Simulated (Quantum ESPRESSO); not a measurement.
# NaI (Fm-3m): functionals and potentials for phonons, part 2 of 6

Wanted: the same phonon run on NaI (Fm-3m) at several levels.

Quantum ESPRESSO 7.5; DFT LDA, scalar-relativistic, plane waves, PseudoDojo norm-conserving pseudopotentials.

So far. Step 2 (A probe with smearing): A gap of 3.3 eV opens on this mesh, so the crystal is taken as an insulator; the start stands at -1.6 GPa. Step 4 (Ground state): The cell stands at -0.0030 GPa, close enough for phonons.

### Step 5. Zone-centre response

At q = 0 one unit cell holds all displacements; symmetry groups them into irreducible representations that are solved one by one. The response to a field gives ε∞ and the Born charges, which polar modes need.

Input file ph.in:

```
phonons
 &inputph
    prefix='x',
    outdir='./tmp',
    fildyn='g.dyn',
    tr2_ph=1.0d-18,
    epsil=.true.,
 /
0.000000000000 0.000000000000 0.000000000000
```

The run is started by

```sh
$ OMP_NUM_THREADS=1 mpirun -n 4 ph.x -nk 4 -in ph.in > ph.out
```

Output:

```text
[banners, grids, parts of the stress and lines that vanish by symmetry left out]
[banner, memory and clock lines left out]
Program PHONON v.7.5

     ./tmp/x.save/

     IMPORTANT: XC functional enforced from input :
     Exchange-correlation= PW
                           (   1   4   0   0   0   0   0)
     Any further DFT definition will be discarded
     Please, verify this is what you really want

     G-vector sticks info

     Reading collected, re-writing distributed wavefunctions in ./tmp/

     Number and degeneracy of irreps per q-point
       N         xq(1)         xq(2)         xq(3)   N irreps
       1   0.000000000   0.000000000   0.000000000       2
        3   3

     Calculation of q =    0.0000000   0.0000000   0.0000000

     phonons

     bravais-lattice index     =            0
     lattice parameter (alat)  =       8.3685  a.u.
     unit-cell volume          =     414.4066 (a.u.)^3
     number of atoms/cell      =            2
     number of atomic types    =            2
     kinetic-energy cut-off    =      88.0000  Ry
     charge density cut-off    =     352.0000  Ry
     convergence threshold     =      1.0E-18
     beta                      =       0.7000
     number of iterations used =            4
     Exchange-correlation= PW
                           (   1   4   0   0   0   0   0)

     celldm(1)=    8.36849  celldm(2)=    0.00000  celldm(3)=    0.00000
     celldm(4)=    0.00000  celldm(5)=    0.00000  celldm(6)=    0.00000

     crystal axes: (cart. coord. in units of alat)
               a(1) = ( -0.7071  0.0000  0.7071 )
               a(2) = (  0.0000  0.7071  0.7071 )
               a(3) = ( -0.7071  0.7071  0.0000 )

     reciprocal axes: (cart. coord. in units 2 pi/alat)
               b(1) = ( -0.7071 -0.7071  0.7071 )
               b(2) = (  0.7071  0.7071  0.7071 )
               b(3) = ( -0.7071  0.7071 -0.7071 )

     Atoms inside the unit cell:

     Cartesian axes

     site n.  atom      mass           positions (alat units)
        1  Na     22.9898   tau(    1) = (    0.00000    0.00000    0.00000  )
        2  I     126.9045   tau(    2) = (   -0.70711    0.70711    0.70711  )

     Computing dynamical matrix for
                    q = (   0.0000000   0.0000000   0.0000000 )

     49 Sym.Ops. (with q -> -q+G )

     G cutoff =  624.4208  (  45911 G-vectors)     FFT grid: ( 50, 50, 50)
     number of k points=    29
                       cart. coord. in units 2pi/alat
        k(    1) = (   0.0000000   0.0000000   0.0000000), wk =   0.0039062
        k(    2) = (  -0.0883883   0.0883883  -0.0883883), wk =   0.0312500
        k(    3) = (  -0.1767767   0.1767767  -0.1767767), wk =   0.0312500
        [... further k-points left out ...]

     PseudoPot. # 1 for Na read from file:
     ./pseudo/Na.upf
     Pseudo is Norm-conserving, Zval =  9.0
     Using radial grid of 1968 points,  4 beta functions with:
                l(1) =   0
                l(2) =   0
                l(3) =   1
                l(4) =   1

     PseudoPot. # 2 for I  read from file:
     ./pseudo/I.upf
     Pseudo is Norm-conserving + core correction, Zval =  7.0
     Using radial grid of 1182 points,  6 beta functions with:
                l(1) =   0
                l(2) =   0
                l(3) =   1
                l(4) =   1
                l(5) =   2
                l(6) =   2

     Mode symmetry, O_h (m-3m)  point group:

     Electric field:
     Dielectric constant
     Born effective charges as d Force / d E

     Atomic displacements:
     There are    2 irreducible representations

     Representation     1      3 modes -  To be done

     Representation     2      3 modes -  To be done

     Alpha used in Ewald sum =   2.8000

     Electric Fields Calculation

      iter #   1   av.it.:   6.8
      thresh= 1.000E-02 alpha_mix =  0.700 |ddv_scf|^2 =  1.530E-07

      iter #   2   av.it.:  12.3
      thresh= 3.912E-05 alpha_mix =  0.700 |ddv_scf|^2 =  1.519E-08

      iter #   3   av.it.:  12.2
      thresh= 1.233E-05 alpha_mix =  0.700 |ddv_scf|^2 =  5.282E-11

      iter #   4   av.it.:  12.4
      thresh= 7.268E-07 alpha_mix =  0.700 |ddv_scf|^2 =  3.569E-13

      iter #   5   av.it.:  12.8
      thresh= 5.974E-08 alpha_mix =  0.700 |ddv_scf|^2 =  1.585E-15

      iter #   6   av.it.:  12.8
      thresh= 3.981E-09 alpha_mix =  0.700 |ddv_scf|^2 =  1.293E-17

      iter #   7   av.it.:  13.5
      thresh= 3.596E-10 alpha_mix =  0.700 |ddv_scf|^2 =  7.664E-20

     End of electric fields calculation

          Dielectric constant in cartesian axis

          (       3.642225884       0.000000000       0.000000000 )
          (       0.000000000       3.642225884      -0.000000000 )
          (       0.000000000      -0.000000000       3.642225884 )

          Effective charges (d Force / dE) in cartesian axis without acoustic sum rule applied (asr)

           atom    1  Na    Mean Z*:        1.16738
      Ex  (        1.16738       -0.00000        0.00000 )
      Ey  (       -0.00000        1.16738       -0.00000 )
      Ez  (        0.00000       -0.00000        1.16738 )
           atom    2  I     Mean Z*:       -1.16939
      Ex  (       -1.16939       -0.00000        0.00000 )
      Ey  (       -0.00000       -1.16939       -0.00000 )
      Ez  (        0.00000       -0.00000       -1.16939 )

          Effective charges Sum: Mean:       -0.00201
             -0.00201       -0.00000        0.00000
             -0.00000       -0.00201       -0.00000
              0.00000       -0.00000       -0.00201

          Effective charges (d Force / dE) in cartesian axis with asr applied:
           atom    1  Na    Mean Z*:        1.16838
      E*x (        1.16838       -0.00000       -0.00000 )
      E*y (       -0.00000        1.16838        0.00000 )
      E*z (       -0.00000        0.00000        1.16838 )
           atom    2  I     Mean Z*:       -1.16838
      E*x (       -1.16838        0.00000        0.00000 )
      E*y (        0.00000       -1.16838       -0.00000 )
      E*z (        0.00000       -0.00000       -1.16838 )

     Representation #   1 modes #   1   2   3

     Self-consistent Calculation

      iter #   1   av.it.:   5.9
      thresh= 1.000E-02 alpha_mix =  0.700 |ddv_scf|^2 =  3.845E-08

      iter #   2   av.it.:  12.9
      thresh= 1.961E-05 alpha_mix =  0.700 |ddv_scf|^2 =  3.058E-09

      iter #   3   av.it.:  12.7
      thresh= 5.530E-06 alpha_mix =  0.700 |ddv_scf|^2 =  3.068E-11

      iter #   4   av.it.:  12.7
      thresh= 5.539E-07 alpha_mix =  0.700 |ddv_scf|^2 =  4.383E-14

      iter #   5   av.it.:  13.6
      thresh= 2.094E-08 alpha_mix =  0.700 |ddv_scf|^2 =  1.312E-15

      iter #   6   av.it.:  13.1
      thresh= 3.623E-09 alpha_mix =  0.700 |ddv_scf|^2 =  8.783E-18

      iter #   7   av.it.:  13.6
      thresh= 2.964E-10 alpha_mix =  0.700 |ddv_scf|^2 =  4.943E-20

     End of self-consistent calculation

     Convergence has been achieved

     Representation #   2 modes #   4   5   6

     Self-consistent Calculation

      iter #   1   av.it.:   8.0
      thresh= 1.000E-02 alpha_mix =  0.700 |ddv_scf|^2 =  6.004E-07

      iter #   2   av.it.:  13.6
      thresh= 7.749E-05 alpha_mix =  0.700 |ddv_scf|^2 =  7.506E-09

      iter #   3   av.it.:  13.2
      thresh= 8.664E-06 alpha_mix =  0.700 |ddv_scf|^2 =  5.660E-10

      iter #   4   av.it.:  12.8
      thresh= 2.379E-06 alpha_mix =  0.700 |ddv_scf|^2 =  2.442E-12

      iter #   5   av.it.:  13.6
      thresh= 1.563E-07 alpha_mix =  0.700 |ddv_scf|^2 =  2.167E-14

      iter #   6   av.it.:  13.2
      thresh= 1.472E-08 alpha_mix =  0.700 |ddv_scf|^2 =  7.181E-17

      iter #   7   av.it.:  13.5
      thresh= 8.474E-10 alpha_mix =  0.700 |ddv_scf|^2 =  3.482E-18

      iter #   8   av.it.:  13.7
      thresh= 1.866E-10 alpha_mix =  0.700 |ddv_scf|^2 =  8.642E-21

     End of self-consistent calculation

     Convergence has been achieved

     Number of q in the star =    1
     List of q in the star:
          1   0.000000000   0.000000000   0.000000000

          Dielectric constant in cartesian axis

          (       3.642225884       0.000000000       0.000000000 )
          (       0.000000000       3.642225884      -0.000000000 )
          (       0.000000000      -0.000000000       3.642225884 )

          Effective charges (d Force / dE) in cartesian axis without acoustic sum rule applied (asr)

           atom    1  Na    Mean Z*:        1.16738
      Ex  (        1.16738       -0.00000        0.00000 )
      Ey  (       -0.00000        1.16738       -0.00000 )
      Ez  (        0.00000       -0.00000        1.16738 )
           atom    2  I     Mean Z*:       -1.16939
      Ex  (       -1.16939       -0.00000        0.00000 )
      Ey  (       -0.00000       -1.16939       -0.00000 )
      Ez  (        0.00000       -0.00000       -1.16939 )

          Effective charges Sum: Mean:       -0.00201
             -0.00201       -0.00000        0.00000
             -0.00000       -0.00201       -0.00000
              0.00000       -0.00000       -0.00201

          Effective charges (d Force / dE) in cartesian axis with asr applied:
           atom    1  Na    Mean Z*:        1.16838
      E*x (        1.16838       -0.00000       -0.00000 )
      E*y (       -0.00000        1.16838        0.00000 )
      E*z (       -0.00000        0.00000        1.16838 )
           atom    2  I     Mean Z*:       -1.16838
      E*x (       -1.16838        0.00000        0.00000 )
      E*y (        0.00000       -1.16838       -0.00000 )
      E*z (        0.00000       -0.00000       -1.16838 )

     Diagonalizing the dynamical matrix

     q = (    0.000000000   0.000000000   0.000000000 )

 **************************************************************************
     freq (    1) =       0.108674 [THz] =       3.624964 [cm-1]
     freq (    2) =       0.108674 [THz] =       3.624964 [cm-1]
     freq (    3) =       0.108674 [THz] =       3.624964 [cm-1]
     freq (    4) =       3.913441 [THz] =     130.538331 [cm-1]
     freq (    5) =       3.913441 [THz] =     130.538331 [cm-1]
     freq (    6) =       3.913441 [THz] =     130.538331 [cm-1]
 **************************************************************************

     Mode symmetry, O_h (m-3m)  point group:

     freq (   1-   3) =          3.6  [cm-1]   --> T_1u G_15  G_4- I
     freq (   4-   6) =        130.5  [cm-1]   --> T_1u G_15  G_4- I
```

Elapsed: 3.2 min, on 4 MPI ranks of Arm Neoverse V1, shared host; 13 min of CPU time.

Read from the output:

- miss of the charge sum rule: 0.002010 e
- largest acoustic frequency at the zone centre before the sum rule: 3.62 cm⁻¹
- highest optical zone-centre mode (no LO-TO term): 130.5 cm⁻¹
- lowest optical zone-centre mode: 130.5 cm⁻¹
- mean high-frequency dielectric constant: 3.642
- largest Born charge in size (third of the trace): 1.169 e

Born charge (rows field, columns displacement), before the sum rule (e), principal values of the symmetric part by kind of site:

```
atom  atoms with these values    low  middle   high   mean
 Na1                        1   1.17    1.17   1.17   1.17
  I2                        1  -1.17   -1.17  -1.17  -1.17
```

In full for Na1:

```
1.17 0.00 0.00
0.00 1.17 0.00
0.00 0.00 1.17
```

High-frequency dielectric tensor:

```
3.64 0.00 0.00
0.00 3.64 0.00
0.00 0.00 3.64
```

The acoustic modes at Γ come out as far as 3.6 cm⁻¹ from zero, where they should vanish, a small numerical error; the Born charges miss their sum rule by 0.0020 e, which is good.

### Step 6. Zone-centre analysis

A rigid shift of the crystal must cost nothing, but grids and finite bases break this; the acoustic sum rule is imposed before the matrix is diagonalised again. With Born charges the intensities follow, and the static dielectric tensor.

Input file dynmat.in:

```
 &input
    fildyn='g.dyn',
    asr='simple',
    fileig='dynmat.eig',
    lperm=.true.,
 /
```

The run is started by

```sh
$ dynmat.x -in dynmat.in > dynmat.out
```

Output:

```text
[banner, memory and clock lines left out]
Program DYNMAT v.7.5

     Reading Dynamical Matrix from file g.dyn
     ...Force constants read
     ...epsilon and Z* read
     A direction for q was not specified:TO-LO splitting will be absent

     Polarizability (A^3 units)
     multiply by 0.531705 for Clausius-Mossotti correction
        12.911899    0.000000    0.000000
         0.000000   12.911899   -0.000000
         0.000000   -0.000000   12.911899

     IR activities are in (D/A)^2/amu units

# mode   [cm-1]    [THz]      IR
    1     -0.00   -0.0000    0.0000
    2     -0.00   -0.0000    0.0000
    3     -0.00   -0.0000    0.0000
    4    130.26    3.9051    1.6181
    5    130.26    3.9051    1.6181
    6    130.26    3.9051    1.6181

Electronic dielectric permittivity tensor (relative, adimensional)
         3.642226    0.000000    0.000000
         0.000000    3.642226   -0.000000
         0.000000   -0.000000    3.642226

 ... with zone-center polar mode contributions
         6.954390    0.000000    0.000000
         0.000000    6.954390    0.000000
         0.000000    0.000000    6.954390
```

Run time: 0.45 s. Hardware: 1 thread.

Numbers from this step:

* highest optical zone-centre mode (no LO-TO term): 130.3 cm⁻¹
* lowest optical zone-centre mode: 130.3 cm⁻¹
* mean static dielectric constant: 6.954

Unit eigenvectors of the mass-weighted matrix after the sum rule; no LO-TO term. The modes at Γ (shares of kinetic energy by element, %):

```
mode  frequency (cm⁻¹)  symmetry  Na %  I %
   1               0.0  acoustic    15   85
   2               0.0  acoustic    15   85
   3               0.0  acoustic    15   85
   4             130.3       T1u    85   15
   5             130.3       T1u    85   15
   6             130.3       T1u    85   15
```

Displacements in mode 5 (130.3 cm⁻¹), the largest set to 1:
```
Na1  0.00  0.00  1.00
I2   0.00  0.00 -0.18
```

Degenerate modes summed, no LO-TO term. Infrared lines, with heights relative to the strongest:

```
position (cm⁻¹)  lines merged  label  IR intensity, relative
            130             3    T1u                     100
```

Static dielectric tensor (ions relaxed, fixed cell):

```
6.95 0.00 0.00
0.00 6.95 0.00
0.00 0.00 6.95
```

The rule moves no optical mode by more than 0.3 cm⁻¹.

### Step 7. Modes along a direction of q (1 0 0)

A longitudinal polar mode sets up a macroscopic field that stiffens it; the term hangs on the direction from which q goes to zero.

Input file dynmat.in:

```
 &input
    fildyn='g.dyn',
    asr='simple',
    fileig='dynmat.eig',
    q(1)=1.0,
    q(2)=0.0,
    q(3)=0.0,
 /
```

The run is started by

```sh
$ dynmat.x -in dynmat.in > dynmat.out
```

Output:

```text
[banner, memory and clock lines left out]
Program DYNMAT v.7.5

     Reading Dynamical Matrix from file g.dyn
     ...Force constants read
     ...epsilon and Z* read

     Polarizability (A^3 units)
     multiply by 0.531705 for Clausius-Mossotti correction
        12.911899    0.000000    0.000000
         0.000000   12.911899   -0.000000
         0.000000   -0.000000   12.911899

     IR activities are in (D/A)^2/amu units

# mode   [cm-1]    [THz]      IR
    1     -0.00   -0.0000    0.0000
    2     -0.00   -0.0000    0.0000
    3     -0.00   -0.0000    0.0000
    4    130.26    3.9051    1.6181
    5    130.26    3.9051    1.6181
    6    179.99    5.3961    1.6181
```

It took 0.45 s on 1 thread.

Read from the output:

| Quantity | Value |
| --- | --- |
| highest mode moved by the LO-TO term | 180.0 cm⁻¹ |

Zone-centre frequencies as printed; negative means imaginary. Modes:

```
mode  frequency (cm⁻¹)
   1                 0
   2                 0
   3                 0
   4             130.3
   5             130.3
   6               180
```

The field moves one mode, from 130 to 180 cm⁻¹; the others stay.

### Step 8. Relaxation, PBE+D3(BJ), GBRV ultrasoft

Each level has its own equilibrium cell, and frequencies belong to that cell.

The potential files change with the level, under the same file names as before.

This step: DFT PBE+D3(BJ), scalar-relativistic, plane waves, GBRV ultrasoft pseudopotentials (Quantum ESPRESSO 7.5).

Input file relax.in:

```
 &control
    calculation='vc-relax',
    prefix='x',
    outdir='./tmp',
    pseudo_dir='./pseudo',
    tprnfor=.true.,
    tstress=.true.,
    forc_conv_thr=2.0d-05,
    etot_conv_thr=1.0d-07,
    nstep=40,
 /
 &system
    ibrav=0,
    nat=2,
    ntyp=2,
    ecutwfc=54,
    ecutrho=324.0,
    occupations='fixed',
    nbnd=10,
    vdw_corr='grimme-d3',
    dftd3_version=4,
    dftd3_threebody=.false.,
 /
 &electrons
    conv_thr=1.0d-11,
    mixing_beta=0.7,
    electron_maxstep=100,
 /
 &ions
 /
 &cell
    press_conv_thr=0.2,
 /
ATOMIC_SPECIES
 Na     22.9898  Na.upf
 I     126.9045  I.upf
CELL_PARAMETERS angstrom
    -3.131362480    0.000000000    3.131362480
     0.000000000    3.131362480    3.131362480
    -3.131362480    3.131362480    0.000000000
ATOMIC_POSITIONS crystal
 Na     0.000000000   0.000000000   0.000000000
 I      0.500000000   0.500000000   0.500000000
K_POINTS automatic
 8 8 8 0 0 0
```

The run is started by

```sh
$ OMP_NUM_THREADS=1 mpirun -n 4 pw.x -nk 4 -in relax.in > relax.out
```

Output:

```text
[banners, grids, parts of the stress and lines that vanish by symmetry left out]
[banner, memory and clock lines left out]
Program PWSCF v.7.5

[...]
kinetic-energy cutoff     =      54.0000  Ry
     charge density cutoff     =     324.0000  Ry
     scf convergence threshold =      1.0E-11
[...]
energy convergence thresh.=      1.0E-07
     force convergence thresh. =      2.0E-05
     press convergence thresh. =      2.0E-01
     Exchange-correlation= SLA  PW   PBE  PBE
                           (   1   4   3   4   0   0   0)
[...]
48 Sym. Ops., with inversion, found
[...]
number of k points=    29
[...]
End of self-consistent calculation
[...]
highest occupied, lowest unoccupied level (ev):     2.5684    6.4952
!    total energy              =    -161.22164375 Ry
[...]
convergence has been achieved in   9 iterations
[...]
press convergence thresh. =      2.0E-01
     Exchange-correlation= SLA  PW   PBE  PBE
                           (   1   4   3   4   0   0   0)
[...]
48 Sym. Ops., with inversion, found
[...]
number of k points=    29
[...]
c_bands:  1 eigenvalues not converged
     c_bands:  1 eigenvalues not converged
     c_bands:  1 eigenvalues not converged
     c_bands:  1 eigenvalues not converged
[...]
End of self-consistent calculation
[...]
highest occupied, lowest unoccupied level (ev):     2.1460    5.9253
!    total energy              =    -161.22235473 Ry
[...]
convergence has been achieved in  11 iterations
[...]
atom    1 type  1   force =     0.00000000   -0.00000000   -0.00000000
     atom    2 type  2   force =     0.00000000    0.00000000    0.00000000
     Total force =     0.000000     Total SCF correction =     0.000000
[...]
total   stress  (Ry/bohr**3)                   (kbar)     P=        0.04
[...]
XML data file, charge density, pseudopotentials, collected wavefunctions
```

It took 41 s on 4 MPI ranks.

Step by step:

```
step  energy less that of the first step (eV)  largest force (eV/Å)  pressure (GPa)  volume (Å³)
   1                                   0.0000                0.0000            1.04        61.41
   2                                  -0.0020                0.0000            0.91        61.73
   3                                  -0.0039                0.0000            0.78        62.09
   4                                  -0.0062                0.0000            0.59        62.64
   5                                  -0.0085                0.0000            0.32        63.45
   6                                  -0.0095                0.0000            0.02        64.42
   7                                  -0.0095                0.0000            0.00        64.47
   8                                  -0.0095                0.0000            0.00        64.47
   9                                  -0.0097                0.0000            0.00        64.47
```

```
conventional cell, symmetrised  before  after  change
                         a (Å)   6.263  6.365  +1.6 %
                         b (Å)   6.263  6.365  +1.6 %
                         c (Å)   6.263  6.365  +1.6 %
              volume (Å³/atom)   30.70  32.24  +5.0 %
```

Final coordinates:

```cif
data_structure
_symmetry_space_group_name_H-M 'P 1'
_symmetry_Int_Tables_number 1
_cell_length_a 4.5009
_cell_length_b 4.5009
_cell_length_c 4.5009
_cell_angle_alpha 60.000
_cell_angle_beta 60.000
_cell_angle_gamma 60.000
_cell_volume 64.47
loop_
_atom_site_label
_atom_site_type_symbol
_atom_site_fract_x
_atom_site_fract_y
_atom_site_fract_z
_atom_site_occupancy
Na1 Na 0.00000 0.00000 0.00000 1
I2 I 0.50000 0.50000 0.50000 1
```

This step gave:

* volume per atom: 32.24 Å³
* pressure: 0.004 GPa
* gap on the k-mesh: 3.779 eV

The volume changes by +5.0 % from the cell with which this run began.

(Part 2 of 6 ends here.)

[Host names and launcher messages were left out of these logs when they were recorded.]

[Logs are printed without paths, hosts, clocks, repeated set-up lines and the standing remarks that a program may print on its own settings, such as how far it seeks lower states.]

[Hosts, paths, dates, database ids (printed as entryN), source tags and the programs' standing remarks are cut or masked in the printed files.]
